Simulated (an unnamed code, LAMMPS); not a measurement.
## Site preference of a vacancy of S in amorphous Cd12Hg24S36 (72 atoms)

At which site of amorphous Cd12Hg24S36 (72 atoms) does a vacancy of S cost least, and what about the site decides it?

Calculated with the unnamed code; Kohn-Sham DFT, PBE, PAW (set soft_1, large core), plane waves.

### 1. The starting structure

The cell holds 72 atoms: 12 Cd, 24 Hg and 36 S. Cell: a = 12.348 Å, b = 12.348 Å, c = 12.348 Å, α = 90.0°, β = 90.0°, γ = 90.0°. 72 atoms (12 Cd, 24 Hg, 36 S) placed at random at 6.45 g/cm³, melted at 2500 K for 10 ps at fixed volume with the Stillinger-Weber II-VI potential (Zhou et al., Phys. Rev. B 88, 085309 (2013)). Quenched from 2500 K to 100 K at 100 K/ps and fixed volume, held 5 ps, then minimised at fixed cell.

Limits known from the start: The quench rate of 100 K/ps is many orders above laboratory rates, so the cell is likely richer in defects and strain than a real sample. The network of bonds at the start is that of the classical potential that made the cell, and needn't be the one that DFT or experiment would give. The Brillouin zone is sampled at Γ only, in a cell whose shortest periodic width is 12 Å. The levels lack spin–orbit coupling, which is large for the heavy elements here.

### 2. Single point at the start

The forces at the start show how far the geometry lies from a minimum of this functional.

input.yaml

```yaml
crystal:
  lattice:
    - [12.3485, 0.0, 0.0]
    - [0.0, 12.3485, 0.0]
    - [0.0, 0.0, 12.3485]
  atoms:
    - { symbol: Cd, position: [0.95293, 0.02792, 0.09141] }
    - { symbol: Cd, position: [0.7258, 0.09152, 0.69419] }
    - { symbol: Cd, position: [0.23364, 0.39629, 0.70807] }
    - { symbol: Cd, position: [0.70893, 0.85349, 0.9387] }
    - { symbol: Cd, position: [0.2063, 0.09618, 0.88174] }
    - { symbol: Cd, position: [0.21351, 0.73697, 0.54088] }
    - { symbol: Cd, position: [0.3605, 0.56275, 0.16679] }
    - { symbol: Cd, position: [0.83924, 0.55418, 0.68648] }
    - { symbol: Cd, position: [0.56003, 0.40941, 0.60705] }
    - { symbol: Cd, position: [0.99231, 0.70507, 0.23246] }
    - { symbol: Cd, position: [0.09764, 0.3693, 0.08465] }
    - { symbol: Cd, position: [0.60746, 0.57061, 0.90628] }
    - { symbol: Hg, position: [0.82976, 0.46004, 0.13609] }
    - { symbol: Hg, position: [0.46386, 0.64143, 0.36651] }
    - { symbol: Hg, position: [0.71485, 0.56575, 0.39489] }
    - { symbol: Hg, position: [0.04938, 0.13163, 0.62816] }
    - { symbol: Hg, position: [0.82662, 0.23976, 0.3336] }
    - { symbol: Hg, position: [0.55294, 0.08455, 0.06438] }
    - { symbol: Hg, position: [0.55048, 0.85788, 0.5767] }
    - { symbol: Hg, position: [0.34609, 0.99501, 0.34874] }
    - { symbol: Hg, position: [0.91919, 0.77868, 0.50886] }
    - { symbol: Hg, position: [0.45734, 0.96077, 0.82329] }
    - { symbol: Hg, position: [0.10701, 0.44386, 0.38082] }
    - { symbol: Hg, position: [0.11814, 0.5821, 0.86881] }
    - { symbol: Hg, position: [0.61371, 0.1219, 0.42108] }
    - { symbol: Hg, position: [0.38623, 0.31573, 0.96088] }
    - { symbol: Hg, position: [0.95548, 0.23266, 0.84341] }
    - { symbol: Hg, position: [0.59188, 0.33579, 0.18573] }
    - { symbol: Hg, position: [0.70216, 0.87348, 0.26357] }
    - { symbol: Hg, position: [0.2493, 0.86808, 0.13797] }
    - { symbol: Hg, position: [0.3413, 0.72678, 0.85796] }
    - { symbol: Hg, position: [0.97127, 0.86874, 0.77114] }
    - { symbol: Hg, position: [0.10515, 0.16202, 0.35914] }
    - { symbol: Hg, position: [0.28748, 0.1831, 0.16232] }
    - { symbol: Hg, position: [0.39738, 0.32296, 0.37852] }
    - { symbol: Hg, position: [0.90626, 0.37458, 0.56575] }
    - { symbol: S, position: [0.68749, 0.44588, 0.76497] }
    - { symbol: S, position: [0.8868, 0.44032, 0.34826] }
    - { symbol: S, position: [0.24984, 0.40135, 0.23308] }
    - { symbol: S, position: [0.74552, 0.98749, 0.09558] }
    - { symbol: S, position: [0.50626, 0.17306, 0.86386] }
    - { symbol: S, position: [0.29927, 0.16083, 0.47926] }
    - { symbol: S, position: [0.54046, 0.74195, 0.77979] }
    - { symbol: S, position: [0.01607, 0.56668, 0.07153] }
    - { symbol: S, position: [0.48256, 0.14982, 0.25335] }
    - { symbol: S, position: [0.01227, 0.03404, 0.89649] }
    - { symbol: S, position: [0.1124, 0.89824, 0.61867] }
    - { symbol: S, position: [0.74217, 0.23748, 0.85083] }
    - { symbol: S, position: [0.11575, 0.32281, 0.55516] }
    - { symbol: S, position: [0.33631, 0.02148, 0.02639] }
    - { symbol: S, position: [0.53419, 0.06775, 0.60912] }
    - { symbol: S, position: [0.18116, 0.30409, 0.89681] }
    - { symbol: S, position: [0.7658, 0.89017, 0.73453] }
    - { symbol: S, position: [0.9365, 0.66878, 0.82881] }
    - { symbol: S, position: [0.38431, 0.8183, 0.45057] }
    - { symbol: S, position: [0.74226, 0.93419, 0.45866] }
    - { symbol: S, position: [0.99632, 0.98508, 0.42486] }
    - { symbol: S, position: [0.76765, 0.6613, 0.99755] }
    - { symbol: S, position: [0.40881, 0.28927, 0.66998] }
    - { symbol: S, position: [0.0652, 0.64652, 0.41839] }
    - { symbol: S, position: [0.0572, 0.89739, 0.20945] }
    - { symbol: S, position: [0.28759, 0.03879, 0.6997] }
    - { symbol: S, position: [0.7286, 0.6912, 0.57539] }
    - { symbol: S, position: [0.78671, 0.68815, 0.23622] }
    - { symbol: S, position: [0.62627, 0.35123, 0.40948] }
    - { symbol: S, position: [0.2449, 0.68176, 0.04419] }
    - { symbol: S, position: [0.27904, 0.60868, 0.69365] }
    - { symbol: S, position: [0.85278, 0.1613, 0.54001] }
    - { symbol: S, position: [0.986, 0.21546, 0.18284] }
    - { symbol: S, position: [0.49578, 0.46422, 0.05127] }
    - { symbol: S, position: [0.4936, 0.59597, 0.58136] }
    - { symbol: S, position: [0.75386, 0.24568, 0.09011] }
kpoints:
  mp_grid: { grid: [1, 1, 1] }
hamiltonian:
  xc: pbe
  pseudopotentials: { kind: paw, core: large, paw: { folder: soft_1 } }
scf:
  occupations: { method: fermi_dirac, width: 0.05 }
output:
  forces: true
```

Run with:

```sh
dft run input.yaml --threads 4 --pin off --max-ram 8192MiB --backend cpu --events-out ev --progress --plain --runs-dir out
```

Numbers of over 12 decimals in the logs are rounded to 6 here.

What it wrote:

```text
[...]
Pseudopotentials: kind: paw
Pseudopotential: Cd, paw, valence charge 20, recommended cutoff 420 eV (normal), soft_1/Cd.paw
Pseudopotential: Hg, paw, valence charge 12, recommended cutoff 420 eV (normal), soft_1/Hg.paw#standard-large-core
Pseudopotential: S, paw, valence charge 6, recommended cutoff 420 eV (normal), soft_1/S.paw
[... 5 lines on functional and potentials left out ...]
Crystal: 72 atoms, lattice volume = 1882.967 Å³
Basis set: ecut = 420 eV, 36785 PW (Γ), exchange–correlation on 180×180×180 points (8 copies of the dense FFT grid, shifted against one another)
Bands: 444, of which v1, the nominal top of the filled ones, is band 372 counted from 1 (371 counted from 0)
Symmetry: 1 space group operations
Space group: P1 (ITA 1), of the structure as read, at distance tolerance 1.2e-4 Å
k-points: 1
[... 7 lines on functional and potentials left out ...]
Initial density: superposition of atomic densities (chi_scale 0.1, normalization cell, long waves kept (reshape's long-wave potential 0.56 eV rms))
Initial wavefunctions: pseudopotential atomic-orbital guess
[...]
SCF iter   1: F=—  HF=-395799.201373 eV  |F-HF|=—  |Δ(HF+E_count)|=         —  Δρ=3.79e-2  dr2=1.24e2  ethr=3.10e-3  ⟨swp⟩=6.0  Hψ=1743  notcnv=0  defer=26
preconditioner: auto → LDOS  [insulator: Δε(μ)=0.126 eV  Ē_g=9.281 eV  σ=0.050 eV  W_gap=0.56  n_scr=436 (ndim 8)  ℏωp=21.8 eV  f_vac=0.067  D(μ)=17.60/eV (n_scr^D=80)  ε∞_Penn≈6.5  β→1.0]
[...]
SCF iter  16: F=—  HF=-395781.922631 eV  |F-HF|=—  |Δ(HF+E_count)|=   1.53e-7  Δρ=2.31e-6  dr2=2.70e-7  ethr=1.80e-10  ⟨swp⟩=2.0  Hψ=509  notcnv=0  defer=45
SCF iter  17: F=-395781.922631 eV  HF=-395781.922631 eV  |F-HF|=4.99e-8  |Δ(HF+E_count)|=   2.21e-8  Δρ=1.17e-6  dr2=6.09e-8  ethr=1.34e-11  ⟨swp⟩=4.0  Hψ=1436  notcnv=0
SCF 1 converged in 17 iterations: F = -395781.922631 eV  dr2 = 6.09e-8
[...]
SCF converged after 17 iterations
Free energy (F): -395781.922631 eV
Harris-Foulkes:  -395781.922631 eV  (|F-HF|=4.99e-8)
Internal energy: -395781.627813 eV  (E = F + TS)
E sigma→0 (E₀):  -395781.775222 eV
Entropy (-TS):   -0.294818 eV (-4.095 meV/atom)
Fermi energy:    6.693198 eV
--- Per-component energies (eV) ---
[...]
Σ components = -395781.922631   (vs F -395781.922631, Δ=0.00e0)
--- Forces (eV/Å), atoms counted from 1 ---
  atom   1  Cd     0.01668171     0.05522015     0.04922986
  atom   2  Cd    -0.15069275     0.01197650     0.44927985
  atom   3  Cd     0.62656214     0.11700940    -0.21738301
  atom   4  Cd     0.37093696    -0.19649831    -0.60330623
[...]
atom  72  S     -0.08067492     1.38690258     0.94674183
  max |Σ_I F_I| component: 6.57e-5 eV/Å
```

It took 39 s on 4 threads of Arm Neoverse V2, shared host; peak memory 2.6 GiB.

The column dr2 measures how far the density is from self-consistency, as an energy; F and HF (Harris–Foulkes) agree once it is small.

The program notes that potentials were chosen by core size.

The r.m.s. force at the start is 0.43 eV/Å.

### 3. Relaxation

The atoms are relaxed in the fixed cell, aiming at the force tolerance of the input.

input.yaml

```yaml
crystal:
  lattice:
    - [12.3485, 0.0, 0.0]
    - [0.0, 12.3485, 0.0]
    - [0.0, 0.0, 12.3485]
  atoms:
    [... the 72 atom lines of step 2 ...]
kpoints:
  mp_grid: { grid: [1, 1, 1] }
hamiltonian:
  xc: pbe
  pseudopotentials: { kind: paw, core: large, paw: { folder: soft_1 } }
scf:
  occupations: { method: fermi_dirac, width: 0.05 }
output:
  forces: true
relax:
  f_tol: 0.05
  max_steps: 120
```

What it wrote:

```text
[...]
Crystal: 72 atoms, lattice volume = 1882.967 Å³
Basis set: ecut = 420 eV, 36785 PW (Γ), exchange–correlation on 180×180×180 points (8 copies of the dense FFT grid, shifted against one another)
Bands: 447, of which v1, the nominal top of the filled ones, is band 372 counted from 1 (371 counted from 0)
Symmetry: 1 space group operations
[...]
k-points: 1
[...]
SCF iter   1: F=—  HF=-395799.202376 eV  |F-HF|=—  |Δ(HF+E_count)|=         —  Δρ=3.79e-2  dr2=1.24e2  ethr=3.10e-3  ⟨swp⟩=7.0  Hψ=1771  notcnv=0  defer=29
[...]
SCF iter  13: F=-395781.922615 eV  HF=-395781.922634 eV  |F-HF|=1.96e-5  |Δ(HF+E_count)|=   1.41e-5  Δρ=2.01e-5  dr2=2.26e-5  ethr=8.40e-9  ⟨swp⟩=4.0  Hψ=1416  notcnv=0
SCF 1 converged in 13 iterations: F = -395781.922615 eV  dr2 = 2.26e-5
[...]
relax step   1: F+E_penalty+E_count = -395781.92261479 eV  Δ(F+E_penalty+E_count) = +0.000e0 eV  max|allowed force component| = 1.387e0 eV/Å  Δτ_max = 0.0000 Å  (13 SCF iters, dr2 threshold 6.25e-5 eV, accepted)
[...]
relax step   2: F+E_penalty+E_count = -395785.44063227 eV  Δ(F+E_penalty+E_count) = -3.518e0 eV  max|allowed force component| = 9.824e-1 eV/Å  Δτ_max = 0.1977 Å  (10 SCF iters, dr2 threshold 1.00e-4 eV, accepted)
[...]
relax step   3: F+E_penalty+E_count = -395787.45617291 eV  Δ(F+E_penalty+E_count) = -2.016e0 eV  max|allowed force component| = 6.991e-1 eV/Å  Δτ_max = 0.1950 Å  (9 SCF iters, dr2 threshold 6.03e-5 eV, accepted)
relax step   4: F+E_penalty+E_count = -395789.31838352 eV  Δ(F+E_penalty+E_count) = -1.862e0 eV  max|allowed force component| = 6.157e-1 eV/Å  Δτ_max = 0.1950 Å  (9 SCF iters, dr2 threshold 1.00e-4 eV, accepted)
relax step   5: F+E_penalty+E_count = -395790.71252713 eV  Δ(F+E_penalty+E_count) = -1.394e0 eV  max|allowed force component| = 9.704e-1 eV/Å  Δτ_max = 0.1953 Å  (11 SCF iters, dr2 threshold 1.00e-4 eV, accepted)
relax step   6: F+E_penalty+E_count = -395791.83214614 eV  Δ(F+E_penalty+E_count) = -1.120e0 eV  max|allowed force component| = 3.306e-1 eV/Å  Δτ_max = 0.1952 Å  (10 SCF iters, dr2 threshold 1.00e-4 eV, accepted)
relax step   7: F+E_penalty+E_count = -395792.63203091 eV  Δ(F+E_penalty+E_count) = -7.999e-1 eV  max|allowed force component| = 3.870e-1 eV/Å  Δτ_max = 0.1976 Å  (13 SCF iters, dr2 threshold 1.27e-5 eV, accepted)
relax step   8: F+E_penalty+E_count = -395793.23251943 eV  Δ(F+E_penalty+E_count) = -6.005e-1 eV  max|allowed force component| = 3.127e-1 eV/Å  Δτ_max = 0.1946 Å  (9 SCF iters, dr2 threshold 1.74e-5 eV, accepted)
relax step   9: F+E_penalty+E_count = -395793.76072697 eV  Δ(F+E_penalty+E_count) = -5.282e-1 eV  max|allowed force component| = 4.402e-1 eV/Å  Δτ_max = 0.1951 Å  (7 SCF iters, dr2 threshold 6.38e-5 eV, accepted)
relax step  10: F+E_penalty+E_count = -395794.21644980 eV  Δ(F+E_penalty+E_count) = -4.557e-1 eV  max|allowed force component| = 4.560e-1 eV/Å  Δτ_max = 0.1985 Å  (7 SCF iters, dr2 threshold 1.00e-4 eV, accepted)
relax step  11: F+E_penalty+E_count = -395794.73210703 eV  Δ(F+E_penalty+E_count) = -5.157e-1 eV  max|allowed force component| = 3.335e-1 eV/Å  Δτ_max = 0.1948 Å  (6 SCF iters, dr2 threshold 1.00e-4 eV, accepted)
relax step  12: F+E_penalty+E_count = -395795.18206424 eV  Δ(F+E_penalty+E_count) = -4.500e-1 eV  max|allowed force component| = 3.406e-1 eV/Å  Δτ_max = 0.1958 Å  (6 SCF iters, dr2 threshold 5.95e-5 eV, accepted)
relax step  13: F+E_penalty+E_count = -395795.60070422 eV  Δ(F+E_penalty+E_count) = -4.186e-1 eV  max|allowed force component| = 2.763e-1 eV/Å  Δτ_max = 0.1921 Å  (6 SCF iters, dr2 threshold 6.20e-5 eV, accepted)
relax step  14: F+E_penalty+E_count = -395796.10645096 eV  Δ(F+E_penalty+E_count) = -5.057e-1 eV  max|allowed force component| = 4.384e-1 eV/Å  Δτ_max = 0.1946 Å  (7 SCF iters, dr2 threshold 5.02e-5 eV, accepted)
relax step  15: F+E_penalty+E_count = -395796.60248573 eV  Δ(F+E_penalty+E_count) = -4.960e-1 eV  max|allowed force component| = 4.905e-1 eV/Å  Δτ_max = 0.1941 Å  (6 SCF iters, dr2 threshold 1.00e-4 eV, accepted)
relax step  16: F+E_penalty+E_count = -395796.96026853 eV  Δ(F+E_penalty+E_count) = -3.578e-1 eV  max|allowed force component| = 3.908e-1 eV/Å  Δτ_max = 0.1948 Å  (6 SCF iters, dr2 threshold 1.00e-4 eV, accepted)
relax step  17: F+E_penalty+E_count = -395797.27668737 eV  Δ(F+E_penalty+E_count) = -3.164e-1 eV  max|allowed force component| = 3.625e-1 eV/Å  Δτ_max = 0.1957 Å  (6 SCF iters, dr2 threshold 9.70e-5 eV, accepted)
relax step  18: F+E_penalty+E_count = -395797.63409194 eV  Δ(F+E_penalty+E_count) = -3.574e-1 eV  max|allowed force component| = 3.335e-1 eV/Å  Δτ_max = 0.1949 Å  (6 SCF iters, dr2 threshold 8.35e-5 eV, accepted)
relax step  19: F+E_penalty+E_count = -395797.88613597 eV  Δ(F+E_penalty+E_count) = -2.520e-1 eV  max|allowed force component| = 1.463e-1 eV/Å  Δτ_max = 0.1915 Å  (6 SCF iters, dr2 threshold 9.42e-5 eV, accepted)
relax step  20: F+E_penalty+E_count = -395798.02442252 eV  Δ(F+E_penalty+E_count) = -1.383e-1 eV  max|allowed force component| = 2.775e-1 eV/Å  Δτ_max = 0.1957 Å  (8 SCF iters, dr2 threshold 4.12e-6 eV, accepted)
relax step  21: F+E_penalty+E_count = -395798.14508198 eV  Δ(F+E_penalty+E_count) = -1.207e-1 eV  max|allowed force component| = 1.046e-1 eV/Å  Δτ_max = 0.1961 Å  (7 SCF iters, dr2 threshold 1.48e-5 eV, accepted)
relax step  22: F+E_penalty+E_count = -395798.21026958 eV  Δ(F+E_penalty+E_count) = -6.519e-2 eV  max|allowed force component| = 1.468e-1 eV/Å  Δτ_max = 0.1941 Å  (10 SCF iters, accepted)
relax step  23: F+E_penalty+E_count = -395798.26410060 eV  Δ(F+E_penalty+E_count) = -5.383e-2 eV  max|allowed force component| = 1.773e-1 eV/Å  Δτ_max = 0.1537 Å  (7 SCF iters, dr2 threshold 3.06e-6 eV, accepted)
relax step  24: F+E_penalty+E_count = -395798.33488681 eV  Δ(F+E_penalty+E_count) = -7.079e-2 eV  max|allowed force component| = 1.811e-1 eV/Å  Δτ_max = 0.1944 Å  (6 SCF iters, dr2 threshold 3.14e-5 eV, accepted)
relax step  25: F+E_penalty+E_count = -395798.43452502 eV  Δ(F+E_penalty+E_count) = -9.964e-2 eV  max|allowed force component| = 1.970e-1 eV/Å  Δτ_max = 0.1931 Å  (6 SCF iters, dr2 threshold 3.28e-5 eV, accepted)
relax step  26: F+E_penalty+E_count = -395798.54854938 eV  Δ(F+E_penalty+E_count) = -1.140e-1 eV  max|allowed force component| = 1.877e-1 eV/Å  Δτ_max = 0.1974 Å  (6 SCF iters, dr2 threshold 3.88e-5 eV, accepted)
relax step  27: F+E_penalty+E_count = -395798.67129130 eV  Δ(F+E_penalty+E_count) = -1.227e-1 eV  max|allowed force component| = 1.644e-1 eV/Å  Δτ_max = 0.1972 Å  (6 SCF iters, dr2 threshold 3.20e-5 eV, accepted)
relax step  28: F+E_penalty+E_count = -395798.77675401 eV  Δ(F+E_penalty+E_count) = -1.055e-1 eV  max|allowed force component| = 1.398e-1 eV/Å  Δτ_max = 0.1916 Å  (6 SCF iters, dr2 threshold 2.07e-5 eV, accepted)
relax step  29: F+E_penalty+E_count = -395798.86544280 eV  Δ(F+E_penalty+E_count) = -8.869e-2 eV  max|allowed force component| = 1.158e-1 eV/Å  Δτ_max = 0.1943 Å  (6 SCF iters, dr2 threshold 1.41e-5 eV, accepted)
relax step  30: F+E_penalty+E_count = -395798.95604344 eV  Δ(F+E_penalty+E_count) = -9.060e-2 eV  max|allowed force component| = 1.209e-1 eV/Å  Δτ_max = 0.1961 Å  (7 SCF iters, dr2 threshold 9.21e-6 eV, accepted)
relax step  31: F+E_penalty+E_count = -395799.02911487 eV  Δ(F+E_penalty+E_count) = -7.307e-2 eV  max|allowed force component| = 1.411e-1 eV/Å  Δτ_max = 0.1931 Å  (7 SCF iters, dr2 threshold 1.00e-5 eV, accepted)
relax step  32: F+E_penalty+E_count = -395799.11866329 eV  Δ(F+E_penalty+E_count) = -8.955e-2 eV  max|allowed force component| = 1.131e-1 eV/Å  Δτ_max = 0.2000 Å  (7 SCF iters, dr2 threshold 1.99e-5 eV, accepted)
relax step  33: F+E_penalty+E_count = -395799.15742820 eV  Δ(F+E_penalty+E_count) = -3.876e-2 eV  max|allowed force component| = 1.376e-1 eV/Å  Δτ_max = 0.1912 Å  (7 SCF iters, dr2 threshold 8.22e-6 eV, accepted)
relax step  34: F+E_penalty+E_count = -395799.16563715 eV  Δ(F+E_penalty+E_count) = -8.209e-3 eV  max|allowed force component| = 1.676e-1 eV/Å  Δτ_max = 0.2000 Å  (7 SCF iters, dr2 threshold 1.22e-5 eV, accepted)
relax step  35: F+E_penalty+E_count = -395799.20719372 eV  Δ(F+E_penalty+E_count) = -4.156e-2 eV  max|allowed force component| = 4.616e-2 eV/Å  Δτ_max = 0.0837 Å  (5 SCF iters, dr2 threshold 2.81e-5 eV, accepted)
[...]
relax step  36: F+E_penalty+E_count = -395799.20720096 eV  Δ(F+E_penalty+E_count) = -7.243e-6 eV  max|allowed force component| = 4.625e-2 eV/Å  Δτ_max = 0.0000 Å  (4 SCF iters, accepted)
SCF converged after 4 iterations
Free energy (F): -395799.207201 eV
[...]
Internal energy: -395799.206831 eV  (E = F + TS)
E sigma→0 (E₀):  -395799.207016 eV
Entropy (-TS):   -0.000370 eV (-0.005 meV/atom)
Fermi energy:    6.911053 eV
[...]
--- Forces (eV/Å), atoms counted from 1 ---
  atom   1  Cd     0.00277930    -0.01047031     0.00399144
  atom   2  Cd     0.00468601     0.00838019    -0.00267568
  atom   3  Cd     0.00906316     0.00513112     0.01394018
  atom   4  Cd    -0.02444005    -0.00528065     0.00624279
  atom   5  Cd     0.00261812    -0.00600719     0.01002407
  atom   6  Cd    -0.01195958    -0.01660930    -0.03032727
  atom   7  Cd     0.00429520    -0.00607102    -0.00154445
  atom   8  Cd    -0.04625321    -0.02754536    -0.02774559
  atom   9  Cd    -0.00062488     0.00581410     0.00300637
  atom  10  Cd     0.01915158     0.00389994    -0.02406310
  atom  11  Cd    -0.00273684    -0.00139933     0.02892924
  atom  12  Cd     0.02033023    -0.01241761    -0.00355574
  atom  13  Hg    -0.04273206    -0.02846248     0.00583096
  atom  14  Hg    -0.01060979     0.00094132     0.00854789
[...]
atom  71  S     -0.00800384     0.00524793     0.01273711
  atom  72  S      0.01613512     0.03470499     0.01623968
  max |Σ_I F_I| component: 2.71e-5 eV/Å
--- Relaxed structure (36 steps of the walk, 36 accepted, 0 SCFs on fresh bases) ---
  F+E_penalty+E_count = -395799.20720096 eV   max|allowed force component| = 4.625e-2 eV/Å
  atoms:
    - { symbol: Cd, position: [0.957323, -0.038726, 0.122460] }
    - { symbol: Cd, position: [0.673889, 0.103893, 0.730159] }
    - { symbol: Cd, position: [0.208938, 0.370776, 0.728873] }
    - { symbol: Cd, position: [0.720367, 0.845042, 0.874932] }
[...]
- { symbol: S, position: [0.752962, 0.309557, 0.077097] }
```

Wall time 12 min (4 threads); peak memory 2.6 GiB; 45 min of CPU time.

The relaxation converged after 36 steps, 17.3 eV below its start, with a largest force component of 0.046 eV/Å.

(Part 1 of 3 ends here.)

[Logs are printed without paths, hosts, clocks, repeated set-up lines and the standing remarks that a program may print on its own settings, such as how far it seeks lower states.]

[Hosts, paths, dates, database ids (printed as entryN), source tags and the programs' standing remarks are cut or masked in the printed files.]
